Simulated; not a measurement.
## Grüneisen parameters and expansion of NbC (Niobocarbide, Fm-3m): phonons, V/V0 1.03

DFT PBEsol, scalar-relativistic, plane waves, PAW; PAW set soft_1.

Phonons at this volume give one point of F(V, T); meshes stay fixed along the series.

The input, input.yaml:

```yaml
crystal:
  lattice:
    - [0.0, 2.2469120325, 2.2469120325]
    - [2.2469120325, 0.0, 2.2469120325]
    - [2.2469120325, 2.2469120325, 0.0]
  atoms:
    - { symbol: Nb, position: [0.0, 0.0, 0.0] }
    - { symbol: C, position: [0.5, 0.5, 0.5] }
kpoints:
  mp_grid: { grid: [16, 16, 16] }
hamiltonian:
  xc: pbesol
  pseudopotentials: { kind: paw, paw: { folder: soft_1 }, xc_functional: pbe }
scf:
  occupations: { method: methfessel_paxton, width: 0.2 }
  lower_state_search: "off"
output:
  eigenvalues: true
phonons:
  method: dfpt
  qmesh: [4, 4, 4]
  temperatures: { t_max: 1000, t_step: 50 }
  qpath:
    path:
      - [[0.0, 0.0, 0.0], [0.5, 0.0, 0.5], [0.625, 0.25, 0.625]]
      - [[0.375, 0.375, 0.75], [0.0, 0.0, 0.0], [0.5, 0.5, 0.5], [0.5, 0.25, 0.75], [0.5, 0.0, 0.5]]
    npoints: 10
```

Launch:

```sh
$ dft run input.yaml --threads 8 --pin off --max-ram 16384MiB --backend cpu --events-out ev --progress --plain --runs-dir out
```

Before running it: what should come out for the phonon branches?

With 2 atoms in the cell there are 6 branches, three of them acoustic and zero at Γ. The masses differ by a factor of 7.7 (Nb against C): the 3 top branches, three for each C, split off, and on this path no mode lies between 228 and 514 cm⁻¹.

No LO-TO term. Phonon branches along the path, in cm⁻¹:

```
    point  branch 1  branch 2  branch 3  branch 4  branch 5  branch 6
        Γ         0         0         0       514       514       514
  halfway       153       153       189       516       516       604
        X       200       200       228       532       532       570
  halfway       196       212       227       537       544       560
        U       177       216       222       537       550       570
jump to K       177       216       222       537       550       570
  halfway       131       170       187       520       560       605
        Γ         0         0         0       514       514       514
  halfway       135       135       212       543       543       594
        L        95        95       135       569       569       630
  halfway       145       172       202       552       556       598
        W       175       217       217       527       527       580
  halfway       195       214       225       531       551       557
        X       200       200       228       532       532       570
```

The phonon branches as a text plot (rows in cm⁻¹):

```
    617 |       *            ****            *********
    591 |    *** ***       **    *          *         ******
    565 |   *       ************* **      **  *********     *****
    539 |  *      *********      ****    *****         **********
    512 |*********         ***************
    486 |
    460 |
    433 |
    407 |
    381 |
    355 |
    328 |
    302 |
    276 |
    250 |
    223 |         **********                **         **********
    197 |      **********  *******         *  *      ****   *****
    171 |   *** *        ******** **      *    *    * * ****
    144 |      *            *    *  *       **  ********
    118 |  * **              *******     * *  **   **
     92 |   *                       *     *     ***
     66 | **                         *  **
     39 | *                          *  *
     13 |*                            **
         Γ           X  U|K            Γ         L        W     X
```

Measured cost of this study's runs, whether or not they are used above (PBEsol, NbC, 2 atoms, cutoff 420 eV), all on 8 threads of Arm Neoverse N1, shared host:

| run | k-mesh | q-mesh | runs | wall time |
| --- | --- | --- | --- | --- |
| SCF | 8×8×8 | – | 1 | 1.1 s |
| cell relaxation | 16×16×16 | – | 2 | 2.8 to 4.9 s each |
| DFPT phonons | 16×16×16 | 4×4×4 | 6 | 3.7 to 3.8 min each |
| SCF | 16×16×16 | – | 5 | 1.1 to 1.6 s each |

[Logs are printed without paths, hosts, clocks, repeated set-up lines and the standing remarks that a program may print on its own settings, such as how far it seeks lower states.]

[Hosts, paths, dates, database ids (printed as entryN), source tags and the programs' standing remarks are cut or masked in the printed files.]

[A step with changed settings may run another functional than the one named; its input shows which.]

[Of the runs on displaced cells, only some may be shown.]
